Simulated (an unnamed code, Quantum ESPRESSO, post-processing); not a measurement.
# The work function of Mo(110), 5 layers, level by level, part 2 of 2

Wanted: work functions and the surface dipole of Mo(110), 5 layers at several levels, with their cost.

Quantum ESPRESSO 7.5; plane-wave DFT, PBE, GBRV ultrasoft pseudopotentials; cross-check by the unnamed code with PAW datasets.

So far. Step 8 (SCF with pw.x: open boundaries by the effective …): The upper level is 4.557 eV against 4.558 eV from the periodic run. Step 10 (Electrostatic potential): The upper face goes from 4.558 eV (PBE, GBRV) to 4.836 eV, a change of +0.278 eV.

## (13) Potential by pp.x

File gbrv-pw91.pot.in:

```
&inputpp
  prefix = 'gbrv-pw91'
  outdir = './out'
  filplot = 'gbrv-pw91.pot.dat'
  plot_num = 11
/
```

The run is started by

```
$ OMP_NUM_THREADS=1 mpirun -n 4 pp.x -in gbrv-pw91.pot.in > gbrv-pw91.pot.out
```

Read from the output:

```
work function of the upper face                                       : 4.580 eV
slope of the potential above                                          : 4.18e-4 eV/Å
upper vacuum line continued to the top atoms, over the Fermi level    : 4.578 eV
work function of the lower face                                       : 4.580 eV
slope of the potential below                                          : -2.80e-4 eV/Å
lower vacuum line continued to the bottom atoms, over the Fermi level : 4.578 eV
```

The upper face goes from 4.558 eV (PBE, GBRV) to 4.580 eV, a change of +0.022 eV.

## (14) The same in the unnamed code

A second code with its own PAW datasets, on the same atoms.

Level of this step: plane-wave DFT, PBE, unnamed-code PAW (unnamed code).

File input.yaml:

```yaml
crystal:
  lattice:
    - [2.2273863607, -1.575, 0.0]
    - [2.2273863607, 1.575, 0.0]
    - [0.0, 0.0, 24.909545443]
  atoms:
    - { symbol: Mo, position: [0.0, 0.0, 0.3234009081] }
    - { symbol: Mo, position: [0.5, 0.5, 0.4093218881] }
    - { symbol: Mo, position: [0.0, 0.0, 0.5] }
    - { symbol: Mo, position: [0.5, 0.5, 0.5906781119] }
    - { symbol: Mo, position: [0.0, 0.0, 0.6765990919] }
kpoints:
  mp_grid: { grid: [10, 10, 1] }
hamiltonian:
  xc: pbe
scf:
  occupations: { method: fermi_dirac, width: 0.1 }
  convergence: { dr2_threshold: 1.0e-08 }
efield:
  axis: 3
  dipole_correction: true
  ramp_position: 0.97
  ramp_width: 0.04
output:
  write_potential: true
  write_density: true
  volumetric_format: npy
```

The run is started by

```
$ dft run input.yaml --threads 4 --pin off --max-ram 8192MiB --backend cpu --events-out ev --progress --plain --runs-dir out
```

Wall time 7.8 s (4 threads); peak memory 0.62 GiB; 29 s of CPU time.

Numbers from this step:

| Quantity | Value |
| --- | --- |
| free energy | -24777.6914 eV |
| energy at zero smearing | -24777.6166 eV |
| smearing term TS | 0.1496 eV |
| Fermi energy | 7.023 eV |
| symmetry operations | 4 |
| work function of the upper face | 4.539 eV |
| work function of the lower face | 4.539 eV |
| dipole along the normal | 4.18e-6 e·Å |

Electrostatic potential energy of an electron, with the sawtooth; zero at the Fermi level. The potential energy by z:

| z (Å) | planar mean (eV) | running mean (eV) |
| --- | --- | --- |
| 0.0 | 4.54 | 4.54 |
| 0.5 | 4.54 | 4.54 |
| 1.0 | 4.54 | 4.54 |
| 1.5 | 4.54 | 4.54 |
| 2.0 | 4.54 | 4.54 |
| 2.5 | 4.54 | 4.54 |
| 3.0 | 4.54 | 4.54 |
| 3.5 | 4.54 | 4.54 |
| 4.0 | 4.53 | 4.53 |
| 4.5 | 4.53 | 4.50 |
| 5.0 | 4.49 | 4.42 |
| 5.5 | 4.39 | 4.14 |
| 6.0 | 4.04 | 3.25 |
| 6.5 | 2.95 | 0.325 |
| 7.0 | -0.641 | -5.38 |
| 7.5 | -12.5 | -10.5 |
| 8.0 | -23.1 | -12.5 |
| 8.5 | -16.0 | -13.2 |
| 9.0 | -3.72 | -13.7 |
| 9.5 | -8.86 | -13.6 |
| 10.0 | -22.1 | -13.1 |
| 10.5 | -20.0 | -12.8 |
| 11.0 | -5.89 | -12.6 |
| 11.5 | -3.11 | -12.5 |
| 12.0 | -15.9 | -12.7 |
| 12.5 | -23.5 | -12.8 |
| 13.0 | -13.1 | -12.7 |
| 13.5 | -2.41 | -12.5 |
| 14.0 | -8.12 | -12.6 |
| 14.5 | -21.8 | -12.9 |
| 15.0 | -20.3 | -13.2 |
| 15.5 | -6.46 | -13.7 |
| 16.0 | -5.14 | -13.7 |
| 16.5 | -18.4 | -13.0 |
| 17.0 | -22.4 | -12.3 |
| 17.5 | -9.79 | -9.77 |
| 18.0 | 0.429 | -4.26 |
| 18.5 | 3.24 | 1.08 |
| 19.0 | 4.14 | 3.50 |
| 19.5 | 4.42 | 4.22 |
| 20.0 | 4.50 | 4.44 |
| 20.5 | 4.53 | 4.51 |
| 21.0 | 4.54 | 4.53 |
| 21.5 | 4.54 | 4.54 |
| 22.0 | 4.54 | 4.54 |
| 22.5 | 4.54 | 4.54 |
| 23.0 | 4.54 | 4.54 |
| 23.5 | 4.54 | 4.54 |
| 24.0 | 4.54 | 4.54 |
| 24.5 | 4.54 | 4.54 |

Mean over planes. Table of valence density by z:

| z (Å) | valence density (e/Å³) |
| --- | --- |
| 4.0 | 1.3e-4 |
| 4.5 | 4.4e-4 |
| 5.0 | 0.00143 |
| 5.5 | 0.00471 |
| 6.0 | 0.0152 |
| 6.5 | 0.0468 |
| 7.0 | 0.162 |
| 7.5 | 0.802 |
| 8.0 | 1.59 |
| 8.5 | 1.07 |
| 9.0 | 0.381 |
| 9.5 | 0.600 |
| 10.0 | 1.49 |
| 10.5 | 1.33 |
| 11.0 | 0.448 |
| 11.5 | 0.342 |
| 12.0 | 1.04 |
| 12.5 | 1.59 |
| 13.0 | 0.843 |
| 13.5 | 0.321 |
| 14.0 | 0.550 |
| 14.5 | 1.46 |
| 15.0 | 1.36 |
| 15.5 | 0.480 |
| 16.0 | 0.433 |
| 16.5 | 1.25 |
| 17.0 | 1.54 |
| 17.5 | 0.618 |
| 18.0 | 0.124 |
| 18.5 | 0.0386 |
| 19.0 | 0.0123 |
| 19.5 | 0.00378 |
| 20.0 | 0.00116 |
| 20.5 | 3.5e-4 |
| 21.0 | 1.0e-4 |

The unnamed code gives 4.539 eV against 4.558 eV.

## (15) All levels side by side

All levels:

| level | upper face (eV) | lower face (eV) | dipole (e Å) | CPU time (s) |
| --- | --- | --- | --- | --- |
| QE PBE GBRV, periodic | 4.558 | 4.558 | - | - |
| QE PBE GBRV, ESM bc1 | 4.557 | 4.557 | - | - |
| QE LDA GBRV ultrasoft, periodic | 4.835 | 4.836 | - | - |
| QE PW91 GBRV ultrasoft, periodic | 4.58 | 4.58 | - | - |
| unnamed-code PBE PAW, sawtooth | 4.539 | 4.539 | 4.18e-6 | 28.89 |

The times are CPU seconds on a shared host.

## (16) SCF with pw.x, with K_POINTS = [3, 3, 1]

A sensitivity test on the input.

Level of this step: plane-wave DFT, PBE, GBRV ultrasoft pseudopotentials (Quantum ESPRESSO 7.5).

File esm.w0.in:

```
&control
  prefix = 'esm.w0'
  outdir = './out'
  pseudo_dir = './pseudo'
  calculation = 'scf'
  tprnfor = .true.
/
&system
  ibrav = 0
  nat = 5
  ntyp = 1
  ecutwfc = 40
  ecutrho = 200
  occupations = 'smearing'
  smearing = 'mv'
  degauss = 0.02
  assume_isolated = 'esm'
  esm_bc = 'bc1'
/
&electrons
  conv_thr = 1e-07
  mixing_beta = 0.4
  electron_maxstep = 120
  mixing_mode = 'local-TF'
/
ATOMIC_SPECIES
  Mo  95.9500  mo_pbe_v1.uspp.F.UPF
CELL_PARAMETERS angstrom
  2.22738636073762 -1.57500000000000 0.00000000000000
  2.22738636073762 1.57500000000000 0.00000000000000
  0.00000000000000 0.00000000000000 24.90954544295050
ATOMIC_POSITIONS crystal
  Mo  0.000000000000 0.000000000000 -0.176599091900
  Mo  0.500000000000 0.500000000000 -0.090678111900
  Mo  0.000000000000 0.000000000000 0.000000000000
  Mo  0.500000000000 0.500000000000 0.090678111900
  Mo  0.000000000000 0.000000000000 0.176599091900
K_POINTS automatic
  3 3 1 0 0 0
```

The run is started by

```
$ OMP_NUM_THREADS=1 mpirun -n 4 pw.x -nk 1 -in esm.w0.in > esm.w0.out
```

The changed values were drawn from a wide range, not chosen for quality; the comparison shows what they did here together.

Beside the run it was changed from:

| quantity | this run | unchanged run | difference |
| --- | --- | --- | --- |
| vacuum line at the upper end of the cell, over the Fermi level (eV) | 4.848 | 4.557 | 0.29 |
| vacuum line at the lower end of the cell, over the Fermi level (eV) | 4.848 | 4.557 | 0.29 |
| free energy (eV) | -9475.571 | -9476.535 | 0.96 |
| SCF iterations | 20 | 29 |  |

The free energy moves by +1.9e+02 meV an atom.

Levels move by up to 290 meV, so the change matters at the level of the results.

## (17) The arithmetic

In the first self-consistent run, on its own zero, the Fermi level is 7.141 eV and the upper vacuum level 11.699 eV: φ = 11.699 − (7.141) = 4.558 eV.

## (18) What came out

| Property | Result |
| --- | --- |
| work function of the upper face, PBE, GBRV | 4.56 eV |
| work function of the lower face, PBE, GBRV | 4.56 eV |
| upper face by ESM | 4.56 eV |
| upper face by the unnamed code | 4.54 eV |

At the first level (PBE, GBRV ultrasoft) the work function comes to 4.56 eV on both faces. ESM differs from the periodic treatment by -0 meV on the upper face and -0 meV on the lower. Over the levels tried the upper face spans 4.54 eV (unnamed-code PBE PAW, sawtooth) to 4.84 eV (QE LDA GBRV ultrasoft, periodic). Quantum ESPRESSO and the unnamed code give 4.56 and 4.54 eV for the upper face, which agree. The unnamed code ran with Fermi-Dirac smearing of 0.1 eV against cold smearing of 0.02 Ry, which alone can move a level by some tens of meV. With 10×10 points and so few layers the values hold to some 0.05 to 0.1 eV. The slab is cut at a tabulated measured bulk lattice constant, given to two decimals.

Calculation against experiment:

| quantity | measured | QE PBE GBRV | QE PBE GBRV, ESM bc1 | QE LDA GBRV | QE PW91 GBRV | unnamed-code PBE PAW |
| --- | --- | --- | --- | --- | --- | --- |
| work function (clean (110) face) (eV) | 4.95 | 4.56 (-0.39 eV) | 4.56 (-0.39 eV) | 4.84 (-0.11 eV) | 4.58 (-0.37 eV) | 4.54 (-0.41 eV) |

Measured values from arxiv:1902.07811 (2019).

Verdict: For the work function, of the levels listed nearest comes QE LDA GBRV (-0.11 eV, good agreement) and farthest unnamed-code PBE PAW (-0.41 eV, a clear miss). The grades are ours: good and fair within 3 and 7 % for the work function. Other measurements of the same face can differ from the value quoted by 0.1 to 0.2 eV.

[Logs are printed without paths, hosts, clocks, repeated set-up lines and the standing remarks that a program may print on its own settings, such as how far it seeks lower states.]

[Hosts, paths, dates, database ids (printed as entryN), source tags and the programs' standing remarks are cut or masked in the printed files.]

[Maps of the electrostatic potential energy from the unnamed code leave out the sawtooth potential of an applied field or a dipole correction, so their vacuum need not be flat; planar profiles and work functions include it.]
